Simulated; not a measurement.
# Magnetic state of CeNiAsO from several starts

Does CeNiAsO prefer parallel or opposed moments?

Program: an electronic-structure code. Level of theory: PBE with U = 6 eV on Ce f; plane-wave spin-polarised DFT, collinear, default PAW files, self-consistent single point. Results are calculated unless marked as measured.

**What experiment says.**

“Incommensurate magnetism near quantum criticality in CeNiAsO” (2017, arxiv:1707.09645) reports for CeNiAsO, tetragonal 1111 (ZrCuSiAs type), by neutron powder diffraction (polycrystalline, 2 K): moment (ordered staggered moment per Ce, commensurate coplanar phase) 0.37 ± 0.05 μB [Model-dependent fit to weak magnetic peaks in difference data; moment canted about 36 …].

In doubt: a part-filled 4f shell, where there is one, can sit in one of many states, so energies may not be the lowest and differences between runs may mislead.

## (1) Set-up

Symmetry: P4/nmm, No. 129, tetragonal system. Conventional cell: a = 4.015 Å, b = 4.015 Å, c = 7.907 Å, α = 90.00°, β = 90.00°, γ = 90.00°. Nearest to Ce lie 4 O at 2.35 Å. Ni has 4 As at 2.33 Å nearest. Nearest to As lie 4 Ni at 2.33 Å. Nearest to O lie 4 Ce at 2.35 Å. Farther neighbours and most contacts between anions are not listed.

## (2) Run 1 (ferro ++++)

The first start has every moment pointing the same way.

Input file input.yaml:

```yaml
crystal:
  lattice:
    - [4.014537, 0.0, 0.0]
    - [0.0, 4.014537, 0.0]
    - [0.0, 0.0, 7.90723]
  atoms:
    - { symbol: Ce, position: [0.0, 0.5, 0.845261], spin: 1.0 }
    - { symbol: Ce, position: [0.5, 0.0, 0.154739], spin: 1.0 }
    - { symbol: Ni, position: [0.0, 0.0, 0.5], spin: 1.0 }
    - { symbol: Ni, position: [0.5, 0.5, 0.5], spin: 1.0 }
    - { symbol: As, position: [0.0, 0.5, 0.351368] }
    - { symbol: As, position: [0.5, 0.0, 0.648632] }
    - { symbol: O, position: [0.0, 0.0, 0.0] }
    - { symbol: O, position: [0.5, 0.5, 0.0] }
magnetization:
  spin_polarized: true
kpoints:
  mp_grid: { grid: [10, 10, 6] }
hamiltonian:
  xc: pbe
  hubbard: { sites: [{ species: Ce, l: f, u_eff: 6.0 }] }
scf:
  occupations: { method: fermi_dirac, width: 0.15 }
checkpoint:
  write: ground.run
  compress: false
  write_wavefunctions: false
  write_every: 100000
output:
  write_density: true
  write_potential: true
  elf: true
  volumetric_format: npy
```

Run with:

```
$ dft run input.yaml --threads 4 --pin off --max-ram 8192MiB --backend cpu --events-out ev --progress --plain --runs-dir out
```

Numbers of over 12 decimals in the logs are rounded to 6 here.

The log of the run:

```text
Ce: projections on atomic orbitals take those of the free atom [Kr 4d10] 4f1 5s2 5p6 5d1 6s2, of charge +0.00 (hamiltonian.pseudopotentials.projection_atoms); the dataset's partial waves leave at most 1.4e-5 of an orbital's norm unspanned inside its sphere
Ni: projections on atomic orbitals take those of the free atom [Ne] 3s2 3p6 3d8 4s2, of charge +0.00 (hamiltonian.pseudopotentials.projection_atoms); the dataset's partial waves leave at most 1.6e-6 of an orbital's norm unspanned inside its sphere
As: projections on atomic orbitals take those of the free atom [Ar] 3d10 4s2 4p3, of charge +0.00 (hamiltonian.pseudopotentials.projection_atoms); the dataset's partial waves leave at most 1.7e-6 of an orbital's norm unspanned inside its sphere
O: projections on atomic orbitals take those of the free atom [He] 2s2 2p4, of charge +0.00 (hamiltonian.pseudopotentials.projection_atoms); the dataset's partial waves leave at most 1.9e-8 of an orbital's norm unspanned inside its sphere
band count auto-derived: 70 (N_el = 102.0; filled up to band 51; 64 by the electrons, moments and atoms)
Engine: dft, aarch64-unknown-linux-gnu
Pseudopotentials: kind: paw
Pseudopotential: Ce, paw, valence charge 12, recommended cutoff 420 eV (normal), Ce.paw
Pseudopotential: Ni, paw, valence charge 18, recommended cutoff 420 eV (normal), Ni.paw
Pseudopotential: As, paw, valence charge 15, recommended cutoff 420 eV (normal), As.paw
Pseudopotential: O, paw, valence charge 6, recommended cutoff 420 eV (normal), O.paw
Functional definition: PBE
  parameter kappa = 0.804
  parameter beta = 0.066725
  exchange = pbe_x(kappa = kappa, mu = beta*pi^2/3)
  correlation = pbe_c(beta = beta)
Crystal: 8 atoms, lattice volume = 127.437 Å³
Basis set: ecut = 420 eV, 2467 PW (Γ)
Bands: 77, of which v1, the nominal top of the filled ones, is band 51 counted from 1 (50 counted from 0)
Symmetry: 16 space group operations
Space group: P4/nmm (ITA 129), of the structure as read, at distance tolerance 5.0e-5 Å
Magnetic group: BNS 129.411 (UNI 1071), of the structure as read, at distance tolerance 5.0e-5 Å
k-points: 84 of 600
Non-local potential: Ce, projectors of the file, l = 0: 3, l = 1: 2, l = 2: 2, l = 3: 3
Non-local potential: Ni, projectors of the file, l = 0: 3, l = 1: 2, l = 2: 3, l = 3: 1
Non-local potential: As, projectors of the file, l = 0: 2, l = 1: 2, l = 2: 3, l = 3: 1
Non-local potential: O, projectors of the file, l = 0: 2, l = 1: 2, l = 2: 1
PAW form: soft (Blöchl's): semilocal exchange-correlation on the pseudo side does not see the compensation charge
PAW one-centre angular grid: Ce, 590 points (default); XC on 64 Gauss nodes
PAW one-centre angular grid: Ni, 590 points (default); XC on 64 Gauss nodes
PAW one-centre angular grid: As, 590 points (default); XC on 64 Gauss nodes
PAW one-centre angular grid: O, 110 points (default); XC on 64 Gauss nodes
Initial density: superposition of atomic densities (chi_scale 0.1, normalization cell, long waves kept (reshape's long-wave potential 0.41 eV rms))
Starting moments: Σ|m| = 2 μB on 2 of 8 sites
Initial wavefunctions: pseudopotential atomic-orbital guess
Functional: x = pbe(κ = 0.804, μ = 0.219515), c = pbe(β = 0.066725)
SCF iter   1: F=—  HF=-35694.952236 eV  |F-HF|=—  |Δ(HF+E_count)|=         —  Δρ=1.68e-1 (↑7.81e-2 ↓1.68e-1)  dr2=1.19e2  dr2_m=3.80e0  M=1.672 μB ∫|m|=2.130 μB  β_m=0.30  ethr=3.10e-3  ⟨swp⟩=5.2  Hψ=48082  notcnv=0  defer=62
preconditioner: auto → Kerker (q_TF=auto, 2.629 Å⁻¹)  [metal: Δε(μ)=0.002 eV  Ē_g=12.488 eV  σ=0.150 eV  W_gap=0.00  n_scr=38 (ndim 8)  ℏωp=25.9 eV  f_vac=0.001  D(μ)=4.81/eV (n_scr^D=38)]
spin=Collinear: Kerker preconditioning applied to the charge; magnetization (m = ρ↑ − ρ↓) channel mixes plain (no charge-response kernel on spin).
SCF iter   2: F=—  HF=-35688.239440 eV  |F-HF|=—  |Δ(HF+E_count)|=    6.71e0  Δρ=6.46e-2 (↑6.46e-2 ↓6.07e-2)  dr2=9.46e0  dr2_m=1.36e0  M=2.325 μB ∫|m|=2.440 μB  β_m=0.29  ethr=3.10e-3  ⟨swp⟩=3.2  Hψ=30840  notcnv=0
SCF iter   3: F=—  HF=-35686.979198 eV  |F-HF|=—  |Δ(HF+E_count)|=    1.26e0  Δρ=5.92e-2 (↑2.11e-2 ↓5.92e-2)  dr2=1.07e1  dr2_m=1.07e0  M=2.101 μB ∫|m|=2.273 μB  β_m=0.30  ethr=3.10e-3  ⟨swp⟩=2.2  Hψ=27092  notcnv=0  defer=2
SCF iter   4: F=—  HF=-35685.947277 eV  |F-HF|=—  |Δ(HF+E_count)|=    1.03e0  Δρ=3.06e-2 (↑3.06e-2 ↓1.90e-2)  dr2=3.58e0  dr2_m=1.67e-1  M=2.147 μB ∫|m|=2.247 μB  β_m=0.32  ethr=3.10e-3  ⟨swp⟩=3.3  Hψ=25889  notcnv=0  defer=1
SCF iter   5: F=—  HF=-35685.636267 eV  |F-HF|=—  |Δ(HF+E_count)|=   3.11e-1  Δρ=1.32e-2 (↑1.32e-2 ↓1.08e-2)  dr2=1.96e0  dr2_m=1.72e-2  M=2.002 μB ∫|m|=2.097 μB  β_m=0.66  ethr=3.10e-3  ⟨swp⟩=2.7  Hψ=19654  notcnv=0  defer=3
SCF iter   6: F=—  HF=-35685.464750 eV  |F-HF|=—  |Δ(HF+E_count)|=   1.72e-1  Δρ=7.98e-3 (↑7.53e-3 ↓7.98e-3)  dr2=7.31e-1  dr2_m=1.72e-3  M=1.944 μB ∫|m|=2.024 μB  β_m=0.76  ethr=1.92e-3  ⟨swp⟩=2.7  Hψ=17282  notcnv=0  defer=1
SCF iter   7: F=—  HF=-35685.385956 eV  |F-HF|=—  |Δ(HF+E_count)|=   7.88e-2  Δρ=7.33e-3 (↑7.33e-3 ↓5.83e-3)  dr2=4.22e-1  dr2_m=9.48e-4  M=1.926 μB ∫|m|=2.035 μB  β_m=0.78  ethr=7.16e-4  ⟨swp⟩=2.4  Hψ=19915  notcnv=1  defer=1
SCF iter   8: F=—  HF=-35685.376052 eV  |F-HF|=—  |Δ(HF+E_count)|=   9.90e-3  Δρ=3.26e-3 (↑3.26e-3 ↓2.63e-3)  dr2=1.49e-1  dr2_m=3.24e-4  M=1.954 μB ∫|m|=2.021 μB  β_m=0.68  ethr=4.13e-4  ⟨swp⟩=1.6  Hψ=14591  notcnv=0  defer=1
SCF iter   9: F=—  HF=-35685.380006 eV  |F-HF|=—  |Δ(HF+E_count)|=   3.95e-3  Δρ=2.94e-3 (↑2.94e-3 ↓2.23e-3)  dr2=8.11e-2  dr2_m=2.29e-4  M=1.959 μB ∫|m|=2.033 μB  β_m=0.68  ethr=1.46e-4  ⟨swp⟩=1.1  Hψ=13076  notcnv=0
SCF iter  10: F=—  HF=-35685.366483 eV  |F-HF|=—  |Δ(HF+E_count)|=   1.35e-2  Δρ=1.52e-3 (↑1.52e-3 ↓9.31e-4)  dr2=6.35e-3  dr2_m=1.82e-4  M=1.954 μB ∫|m|=2.054 μB  β_m=0.71  ethr=7.95e-5  ⟨swp⟩=2.1  Hψ=21637  notcnv=0
[...]
Symmetry: 8 space group operations
k-points: 84 of 600 (time reversal used)
Initial density: handed on by an earlier stage of this run
Starting moments: Σ|m| = 2 μB on 2 of 8 sites; this step starts from the density that it was given
[...]
iteration 1: the SCF starts in the orbital order of the open f shells that the search before it chose, by its bands or by converging an SCF in each of two, with that order's moments; no other order was found more than 0.2 meV higher (one found slightly lower counts as degenerate)
preconditioner: auto → Kerker (q_TF=auto, 2.629 Å⁻¹)  [metal: Δε(μ)=0.010 eV  Ē_g=10.751 eV  σ=0.150 eV  W_gap=0.02  n_scr=38 (ndim 8)  ℏωp=25.9 eV  f_vac=0.002  D(μ)=3.27/eV (n_scr^D=16)]
spin=Collinear: Kerker preconditioning applied to the charge; magnetization (m = ρ↑ − ρ↓) channel mixes plain (no charge-response kernel on spin).
[...]
SCF iter   9: F=—  HF=-35685.448678 eV  |F-HF|=—  |Δ(HF+E_count)|=   1.77e-5  Δρ=8.71e-5 (↑7.24e-5 ↓8.71e-5)  dr2=2.96e-5  dr2_m=1.73e-7  M=1.996 μB ∫|m|=2.150 μB  β_m=0.86  ethr=2.09e-7  ⟨swp⟩=1.8  Hψ=13426  notcnv=0
SCF iter  10: F=—  HF=-35685.448677 eV  |F-HF|=—  |Δ(HF+E_count)|=   9.58e-7  Δρ=5.73e-5 (↑4.90e-5 ↓5.73e-5)  dr2=1.20e-5  dr2_m=3.89e-8  M=1.996 μB ∫|m|=2.150 μB  β_m=0.93  ethr=2.90e-8  ⟨swp⟩=1.7  Hψ=13693  notcnv=0
SCF iter  11: F=—  HF=-35685.448676 eV  |F-HF|=—  |Δ(HF+E_count)|=   4.70e-7  Δρ=1.20e-5 (↑1.20e-5 ↓1.17e-5)  dr2=5.94e-7  dr2_m=9.40e-9  M=1.996 μB ∫|m|=2.150 μB  β_m=0.83  ethr=1.18e-8  ⟨swp⟩=1.4  Hψ=13241  notcnv=0
SCF iter  12: F=—  HF=-35685.448677 eV  |F-HF|=—  |Δ(HF+E_count)|=   1.52e-7  Δρ=2.42e-5 (↑2.42e-5 ↓2.36e-5)  dr2=2.34e-6  dr2_m=2.84e-9  M=1.996 μB ∫|m|=2.150 μB  β_m=0.83  ethr=5.82e-10  ⟨swp⟩=2.0  Hψ=21084  notcnv=0
SCF iter  13: F=—  HF=-35685.448677 eV  |F-HF|=—  |Δ(HF+E_count)|=   1.18e-8  Δρ=2.17e-5 (↑2.08e-5 ↓2.17e-5)  dr2=1.75e-6  dr2_m=2.95e-9  M=1.996 μB ∫|m|=2.150 μB  β_m=0.61  ethr=5.82e-10  ⟨swp⟩=2.0  Hψ=21121  notcnv=0
SCF iter  14: F=—  HF=-35685.448677 eV  |F-HF|=—  |Δ(HF+E_count)|=   6.87e-8  Δρ=4.79e-6 (↑4.79e-6 ↓3.94e-6)  dr2=8.86e-8  dr2_m=2.02e-9  M=1.996 μB ∫|m|=2.150 μB  β_m=0.73  ethr=5.82e-10  ⟨swp⟩=2.0  Hψ=15080  notcnv=0
SCF iter  15: F=—  HF=-35685.448677 eV  |F-HF|=—  |Δ(HF+E_count)|=   1.13e-7  Δρ=1.14e-5 (↑1.14e-5 ↓1.05e-5)  dr2=4.98e-7  dr2_m=7.31e-10  M=1.996 μB ∫|m|=2.150 μB  β_m=0.77  ethr=8.69e-11  ⟨swp⟩=2.0  Hψ=18336  notcnv=0  recentre
SCF iter  16: F=—  HF=-35685.448677 eV  |F-HF|=—  |Δ(HF+E_count)|=   4.67e-8  Δρ=1.24e-5 (↑1.18e-5 ↓1.24e-5)  dr2=6.02e-7  dr2_m=3.03e-10  M=1.996 μB ∫|m|=2.150 μB  β_m=0.54  ethr=8.69e-11  ⟨swp⟩=2.0  Hψ=21356  notcnv=0
SCF iter  17: F=—  HF=-35685.448677 eV  |F-HF|=—  |Δ(HF+E_count)|=   2.42e-8  Δρ=6.91e-6 (↑6.46e-6 ↓6.91e-6)  dr2=1.88e-7  dr2_m=1.13e-10  M=1.996 μB ∫|m|=2.150 μB  β_m=0.77  ethr=8.69e-11  ⟨swp⟩=2.0  Hψ=14596  notcnv=0
SCF iter  18: F=-35685.448677 eV  HF=-35685.448677 eV  |F-HF|=3.55e-8  |Δ(HF+E_count)|=   6.87e-9  Δρ=2.99e-6 (↑2.89e-6 ↓2.99e-6)  dr2=3.60e-8  dr2_m=8.43e-12  M=1.996 μB ∫|m|=2.150 μB  ethr=8.69e-11  ⟨swp⟩=2.8  Hψ=24344  notcnv=0
SCF 1 converged in 18 iterations: F = -35685.448677 eV  dr2 = 3.60e-8
  greatest PAW one-centre occupation: 1.001 electrons in one spin orbital (limit 2), on the Ni atom at site 3 (counted from 0), in its partial waves of l = 1
SCF converged after 31 iterations (13 of them in the search for the orbital order of the open f shells)
Magnetization: 1.9961 μB (51.9981 up, 50.0019 down)
Absolute magnetization: 2.1135 μB (∫|ρ↑−ρ↓|, with the PAW one-centre terms)
Spin contamination: 0.2551 ħ² per cell (⟨S²⟩ above its minimum at these occupations)
Per-site moments (μB) at R_I (Å): [(0.919995, 0.969701), (0.919995, 0.969701), (-0.011216, 0.959484), (0.00817219, 0.959484), (-0.00258087, 0.959484), (-0.00258087, 0.959484), (-0.013896, 0.969701), (-0.00437414, 0.969701)]
Free energy (F): -35685.448677 eV
Harris-Foulkes:  -35685.448677 eV  (|F-HF|=3.55e-8)
Internal energy: -35685.196127 eV  (E = F + TS)
E sigma→0 (E₀):  -35685.322402 eV
Entropy (-TS):   -0.252550 eV (-31.569 meV/atom)
Fermi energy:    14.401732 eV
--- Per-component energies (eV) ---
  E_band       = -999.269612
  E_kinetic    = 1874.606495
  E_local      = -15953.101057  (includes V_loc(G=0)·N_el)
  E_nonlocal   = -42.324933
  E_hartree    = 7398.268702
  E_xc         = -926.947492
  E_vxc        = -1067.667716  (∫ρ·V_xc dr)
  E_hubbard    = 0.918032  (on-site DFT+U / exact-exchange correction)
  E_vhub       = -4.957287  (the Hubbard potential's part of the band-sum identity)
  E_paw        = -18213.466934  (= ΣΔE_a)
  E_vpaw       = -602.357801  (= ΣTr[D̂ρ^β])
  E_aug_tail   = 0.005902  (compensation charges beyond the density's cutoff)
  E_ewald      = -9823.154843
  E_smearing   = -0.252550  (= −TS)
  E_closure    = 0.000000  (closes the sum)
  Σ components = -35685.448677   (vs F -35685.448677, Δ=0.00e0)
--- Band table (eV; the first three rows and the last of 168) ---
  k-point 0 ↑: bands = [... 47 lower, 13.1128, 13.1820, 13.1820, 13.3667, 15.6761, 16.0238, 16.1470, 16.1470, ... 22 higher]
  k-point 1 ↑: bands = [... 47 lower, 13.1662, 13.2377, 13.2377, 13.3667, 15.5724, 16.0258, 16.1139, 16.1139, ... 22 higher]
  k-point 2 ↑: bands = [... 47 lower, 13.2935, 13.3267, 13.3267, 13.3667, 15.3526, 16.0311, 16.0479, 16.0479, ... 22 higher]
  k-point 83 ↓: bands = [... 47 lower, 12.6428, 12.7882, 12.7917, 13.5975, 13.6054, 18.5525, 18.5525, 18.7971, ... 22 higher]
Occupation matrices written to <dir>
```

The job ended after 3.6 min (4 threads of Arm Neoverse V2, shared host; peak memory 1.9 GiB).

Site moment by atom:

| atom | site moment (μB) |
| --- | --- |
| Ce1 | 0.920 |
| Ce2 | 0.920 |
| Ni3 | -0.011 |
| Ni4 | 0.008 |
| As5 | -0.003 |
| As6 | -0.003 |
| O7 | -0.014 |
| O8 | -0.004 |

The run ends ferromagnetic, with moments up to 0.920 μB; some typed moments fell under 0.15 μB.

Spin density in the ac plane at fractional y = 0.000, with atoms of Ce and Ni and As and O within 0.2 Å of it.

Values in e/Å³, 24 rows by 14 columns, each cell a mean:
```
0.0 0.0 0.0 0.0 0.0 0.0 0.0 0.0 0.0 0.0 0.0 0.0 0.0 0.0
0.0 0.0 0.0 0.0 0.0 0.0 0.0 0.0 0.0 0.0 0.0 0.0 0.0 0.0
0.0 0.0 0.0 0.0 0.0 0.0 0.0 0.0 0.0 0.0 0.0 0.0 0.0 0.0
0.0 0.0 0.0 0.0 0.0 0.0 0.0 0.0 0.0 0.0 0.0 0.0 0.0 0.0
0.0 0.0 0.0 0.0 0.0 0.0 0.0 0.0 0.0 0.0 0.0 0.0 0.0 0.0
0.0 0.0 0.0 0.0 0.0 0.0 0.0 0.0 0.0 0.0 0.0 0.0 0.0 0.0
0.0 0.0 0.0 0.0 0.0 0.0 0.0 0.0 0.0 0.0 0.0 0.0 0.0 0.0
0.0 0.0 0.0 0.0 0.0 0.0 0.0 0.0 0.0 0.0 0.0 0.0 0.0 0.0
0.0 0.0 0.0 0.0 0.0 0.0 0.0 0.0 0.0 0.0 0.0 0.0 0.0 0.0
0.0 0.0 0.0 0.0 0.0 0.0 0.0 0.0 0.0 0.0 0.0 0.0 0.0 0.0
0.0 0.0 0.0 0.0 0.0 0.0 0.0 0.0 0.0 0.0 0.0 0.0 0.0 0.0
0.0 0.0 0.0 0.0 0.0 0.0 0.0 0.0 0.0 0.0 0.0 0.0 0.0 0.0
0.0 0.0 0.0 0.0 0.0 0.0 0.0 0.0 0.0 0.0 0.0 0.0 0.0 0.0
0.0 0.0 0.0 0.0 0.0 0.0 0.0 0.0 0.0 0.0 0.0 0.0 0.0 0.0
0.0 0.0 0.0 0.0 0.0 0.0 0.0 0.0 0.0 0.0 0.0 0.0 0.0 0.0
0.0 0.0 0.0 0.0 0.0 0.0 0.0 0.0 0.0 0.0 0.0 0.0 0.0 0.0
0.0 0.0 0.0 0.0 0.0 0.0 0.0 0.0 0.0 0.0 0.0 0.0 0.0 0.0
0.0 0.0 0.0 0.0 0.1 0.2 0.1 0.1 0.2 0.1 0.0 0.0 0.0 0.0
0.0 0.0 0.0 0.0 0.1 0.3 0.6 0.6 0.5 0.2 0.0 0.0 0.0 0.0
0.0 0.0 0.0 0.0 0.0 0.3 1.2 1.5 0.8 0.2 0.0 0.0 0.0 0.0
0.0 0.0 0.0 0.0 0.0 0.3 1.2 1.5 0.8 0.2 0.0 0.0 0.0 0.0
0.0 0.0 0.0 0.0 0.1 0.2 0.5 0.5 0.4 0.2 0.0 0.0 0.0 0.0
0.0 0.0 0.0 0.0 0.0 0.1 0.1 0.1 0.1 0.1 0.0 0.0 0.0 0.0
0.0 0.0 0.0 0.0 0.0 0.0 0.0 0.0 0.0 0.0 0.0 0.0 0.0 0.0
```
Columns run along a (4.0 Å), rows up along c (7.9 Å). Atoms in or near the plane, at fractional coordinates: Ce at (0.50, 0.15), Ni at (0.00, 0.50), As at (0.50, 0.65), O at (0.00, 0.00).

Valence density in the ac plane at fractional y = 0.000, with atoms of Ce and Ni and As and O within 0.2 Å of it. It is the smooth field of the valence electrons, not physical close to the nuclei.

Ten steps, logarithmic in the rise over the least value, from '0' (-2 e/Å³) to '9' (48 e/Å³), each cell a mean:
```
65433333333445
44433333333344
33333333333333
33333333333333
33333333333333
33333344433333
33334456543333
33334578754333
33334588754333
44444466544444
76443444443457
98543333333469
87443333333458
65433333333345
43333333333334
33333333333333
33333333333333
33334444443333
33334444544333
33334430444333
33344430444333
44434454544344
55444444443445
65443333333456
```
Columns run along a (4.0 Å), rows up along c (7.9 Å). Atoms in or near the plane, at fractional coordinates: Ce at (0.50, 0.15), Ni at (0.00, 0.50), As at (0.50, 0.65), O at (0.00, 0.00).

ELF in the ac plane at fractional y = 0.000, with atoms of Ce and Ni and As and O within 0.2 Å of it. It is the smooth field of the valence electrons, not physical close to the nuclei.

Ten even steps from '_' (0.02) to '@' (0.89), each cell a mean:
```
**%%%%**..__________--##@@##
%%%%##++..__________::**%%%%
##**==::____________..::++**
::....__..--==++==::..__..::
____..::++####%%##**==..____
__..::++##%%%%%%%%%%##==..__
::::++**####++++**####**--::
::--++**##++::::--**##**==::
::::==****==..::::++**++--::
::::::==**++--::==**++--::::
==--::::++**++++++**==::::==
##++::..--++++++++++::::--**
++==::..::----------....--++
--::....::::......::....::--
::..........______..........
::::::..____________....::::
::......::========--..__..::
..____::**@@@@@@@@%%==..____
______==@@@@%%##@@@@%%--____
..__..++@@@@--__++@@%%==____
++--..==@@@@--__++@@%%--..==
%%%%==::##@@@@%%@@@@++::**%%
##%%##----##@@@@@@##::==%%%%
--##%%++..::++++==::::##%%**
```
Columns run along a (4.0 Å), rows up along c (7.9 Å). Atoms in or near the plane, at fractional coordinates: Ce at (0.50, 0.15), Ni at (0.00, 0.50), As at (0.50, 0.65), O at (0.00, 0.00).

(Part 1 of 3 ends here.)

[Logs and program files are shortened in this print: banners, set-up blocks, solver, clock and traceback lines can be left out without a mark of their own.]

[Logs are printed without paths, hosts, clocks, repeated set-up lines and the standing remarks that a program may print on its own settings, such as how far it seeks lower states.]

[Hosts, paths, dates, database ids (printed as entryN), source tags and the programs' standing remarks are cut or masked in the printed files.]

[Where a cell is said to come from a database of computed structures, the database is the Materials Project.]
